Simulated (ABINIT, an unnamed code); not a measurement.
# NaF (Villiaumite): G0W0 with ABINIT, start to end, part 3 of 3

How does a plane-wave GW calculation on NaF (Villiaumite) run from the first input to the gap?

ABINIT 10.8.3.22 (patched build); PBEsol and many-body steps on it, plane waves. Known limits of the many-body steps: not at the basis limit; coarse k mesh.

So far. Step 4 (Empty states on the mesh, 4×4×4 mesh, 90 bands): On this mesh the gap is 6.181 eV. Step 5 (Screening, 4×4×4 mesh, 82 bands, screening to 217.7 eV): Local fields lower ε∞ by 5 %. On a Γ-centred mesh this coarse the value itself is usually too large, while a short band sum pulls it down.

## (6) Self-energy, 4×4×4 mesh, 82 bands, screening to 217.7 eV

The self-energy is evaluated for the states that the input lists, and the levels follow from it, in one-shot runs by the linearised quasiparticle equation.

This step: G0W0 on PBEsol, plane waves, norm-conserving pseudopotentials.

Contents of run.abi:

```
acell 3*1.0 Angstrom
rprim 
  -0.000000000000 2.320000000000 2.320000000000
  2.320000000000 -0.000000000000 2.320000000000
  2.320000000000 2.320000000000 -0.000000000000
ntypat 2
znucl 11 9
natom 2
typat 1 2
xred 
  0.000000000000 0.000000000000 0.000000000000
  0.500000000000 0.500000000000 0.500000000000
pp_dirpath "pseudos"
pseudos "Na.upf, F.upf"
ecut 38
ngkpt 4 4 4
nshiftk 1
shiftk 0 0 0
kptopt 1
chksymbreak 0
istwfk *1
occopt 1
irdwfk 1
optdriver 4
nband 82
gwcalctyp 0
ecutsigx 38
symsigma 1
nkptgw 1
kptgw 
  0.0000000000 0.0000000000 0.0000000000
bdgw 
  6 12
ecuteps 8
irdscr 1
ppmodel 1
indata_prefix "in"
outdata_prefix "out"
tmpdata_prefix "tmp"
```

On the command line:

```sh
abinit run.abi > log
```

Numbers of over 12 decimals in the logs are rounded to 6 here.

Output:

```text
.Version 10.8.3.22 of ABINIT. v10.8.2 released Aug 2026.

 Symmetries : space group Fm -3 m (#225); Bravais cF (face-center cubic)
[... echo of the input left out ...]
== DATASET  1 ==================================================================
-   mpi_nproc: 1, omp_nthreads: -1 (-1 if OMP is not activated)

--- !DatasetInfo
iteration_state: {dtset: 1, }
dimensions: {natom: 2, nkpt: 8, mband: 82, nsppol: 1, nspinor: 1, nspden: 1, mpw: 1917, }
cutoff_energies: {ecut:  38.0, pawecutdg:  -1.0, }
electrons: {nelect:   1.60000000E+01, charge:   0.00000000E+00, occopt:   1.00000000E+00, tsmear:   1.00000000E-02, }

 SIGMA: Calculation of the GW corrections

 Based on a program developped by R.W. Godby, V. Olevano, G. Onida, and L. Reining.
 Incorporated in ABINIT by V. Olevano, G.-M. Rignanese, and M. Torrent.
.Using double precision arithmetic ; gwpc =  8

[... cell and pseudopotentials left out ...]
--------------------------------------------------------------------------------

 ==== K-mesh for the wavefunctions ====
 Number of points in the irreducible wedge :     8
[... list of points left out ...]
 Together with 48 symmetry operations and time-reversal symmetry
 yields    64 points in the full Brillouin Zone.

 ==== Q-mesh for screening function ====
 Number of points in the irreducible wedge :     8
[... list of points left out ...]
 Together with 48 symmetry operations and time-reversal symmetry
 yields    64 points in the full Brillouin Zone.

 vcoul_init : cutoff-mode = AUXILIARY_FUNCTION
 q-points for optical limit:   1
     1)      0.000010    0.000020    0.000030
 setmesh: FFT mesh size selected  =    36x   36x   36
          total number of points  =        46656

 Number of electrons calculated from density =   16.0000; Expected =   16.0000
 average of density, n =  0.094936
 r_s =    1.3599
 omega_plasma =   29.7215 [eV]

 === KS Band Gaps ===
  >>>> For spin  1
   Minimum direct gap =   6.1803 [eV], located at k-point      :   0.0000  0.0000  0.0000
   Fundamental gap    =   6.1803 [eV], Top of valence bands at :   0.0000  0.0000  0.0000
                                       Bottom of conduction at :   0.0000  0.0000  0.0000
 SIGMA fundamental parameters:
 PLASMON POLE MODEL  1
 number of plane-waves for SigmaX                 1917
 number of plane-waves for SigmaC and W            169
 number of plane-waves for wavefunctions          1917
 number of bands                                    82
 number of independent spin polarizations            1
 number of spinorial components                      1
 number of k-points in IBZ                           8
 number of q-points in IBZ                           8
 number of symmetry operations                      48
 number of k-points in BZ                           64
 number of q-points in BZ                           64
 number of frequencies for dSigma/dE                 9
 frequency step for dSigma/dE [eV]                0.25
 number of omega for Sigma on real axis              0
 max omega for Sigma on real axis  [eV]           0.00
 zcut for avoiding poles [eV]                     0.10

 EPSILON^-1 parameters (SCR file):
 dimension of the eps^-1 matrix on file            169
 dimension of the eps^-1 matrix used               169
 number of plane-waves for wavefunctions          1917
 number of bands                                    82
 number of q-points in IBZ                           8
 number of frequencies                               2
 number of real frequencies                          1
 number of imag frequencies                          1

 matrix elements of self-energy operator (all in [eV])

 Perturbative Calculation

--- !SelfEnergy_ee
iteration_state: {dtset: 1, }
kpoint     : [   0.000,    0.000,    0.000, ]
spin       : 1
KS_gap     :    6.180
QP_gap     :   10.502
Delta_QP_KS:    4.322
data: !SigmaeeData |
     Band     E0 <VxcDFT>   SigX SigC(E0)      Z dSigC/dE  Sig(E)    E-E0       E
        6  -1.485 -22.214 -30.058   4.508   0.820  -0.219 -24.949  -2.735  -4.220
        7  -1.485 -22.214 -30.058   4.508   0.820  -0.219 -24.949  -2.735  -4.220
        8  -1.485 -22.214 -30.058   4.508   0.820  -0.219 -24.949  -2.735  -4.220
        9   4.696  -9.609  -5.258  -2.594   0.903  -0.107  -8.022   1.587   6.283
       10  17.416  -7.362  -2.141  -3.150   0.905  -0.105  -5.488   1.873  19.290
       11  17.416  -7.362  -2.141  -3.150   0.905  -0.105  -5.488   1.873  19.290
       12  17.416  -7.362  -2.141  -3.150   0.905  -0.105  -5.488   1.873  19.290

== END DATASET(S) ==============================================================
================================================================================

 -outvars: echo values of variables after computation  --------
           etotal      0.0000000000E+00
            nband          82
             nkpt           8
          spgroup         225
 [... the other variables as echoed above ...]

 Calculation completed.
```

Hardware: 1 MPI rank of Arm Neoverse V2, shared host.

This step gave:

```
G0W0 gap on the points computed              : 10.50 eV
starting gap on the mesh                     : 6.181 eV
k of the valence top                         : 0, 0, 0
k of the conduction bottom                   : 0, 0, 0
Z at the valence top                         : 0.82
Z at the conduction bottom                   : 0.903
least direct G0W0 gap on the computed points : 10.50 eV
```

The gap on the mesh goes from 6.18 eV to 10.50 eV, a correction of +4.32 eV.

Limits: finite bands, cutoff and mesh; coarse k mesh. v1 is the top filled band, c1 the lowest empty one. Levels before and after the correction, in eV, zero at the valence-band top of each column:

```tsv
	conduction bottom	valence top
Kohn-Sham	6.18	0.00
G0W0	10.50	0.00
```

```tsv
	level	energy (eV)
Kohn-Sham	Γ v3-v1	0.000
Kohn-Sham	Γ c1	6.181
Kohn-Sham	Γ c2-c4	18.901
G0W0	Γ v3-v1	0.000
G0W0	Γ c1	10.503
G0W0	Γ c2-c4	23.510
```

## (8) Summary of results

- PBEsol gap: 6.18 eV, direct
- G0W0 gap on the mesh: 10.50 eV
- GW settings: 4×4×4 mesh, 82 bands, screening to 217.7 eV, Godby-Needs plasmon pole
- known limits: not at the basis limit; coarse k mesh

G0W0 moves the gap on the mesh from 6.18 eV to 10.50 eV (+4.32 eV), with Z of 0.82 and 0.90 at the edges. Local fields lower the RPA ε∞ on this mesh from 1.92 to 1.83; a Γ-centred mesh this coarse tends to raise both, most where the direct gap is narrow, while a short band sum lowers them. Only 1 of the mesh's irreducible points was corrected, so a valley elsewhere could overtake. Bands and cutoff are finite, so the gap is not at the basis limit. The miss can reach some tenths of an eV and take either sign; the mesh is an error of its own. In the G0W0 run levels were corrected at 1 k point alone, so a gap called «on the mesh» is the least over those, and an edge elsewhere would be missed. The 4×4×4 mesh is coarse for this cell, which bears on the long-range parts of exchange and screening.

[Paths, hosts, dates, memory and timing lines, banners, echoed tables and standing remarks are left out of the program output.]

[Logs are printed without paths, hosts, clocks, repeated set-up lines and the standing remarks that a program may print on its own settings, such as how far it seeks lower states.]

[Runs of the session that timed out or met a known fault of the program may be left out.]

[Hosts, paths, dates, database ids (printed as entryN), source tags and the programs' standing remarks are cut or masked in the printed files.]

[G0W0 gaps are taken among the corrected bands and points alone; a level outside them can change the order at an edge.]

[Where the unnamed code stands beside ABINIT at settings called matched, ABINIT's density can come from a denser mesh and the files from another edition; pairs whose starting gaps differed by over 0.03 eV were left out, so agreement reads better than it is.]
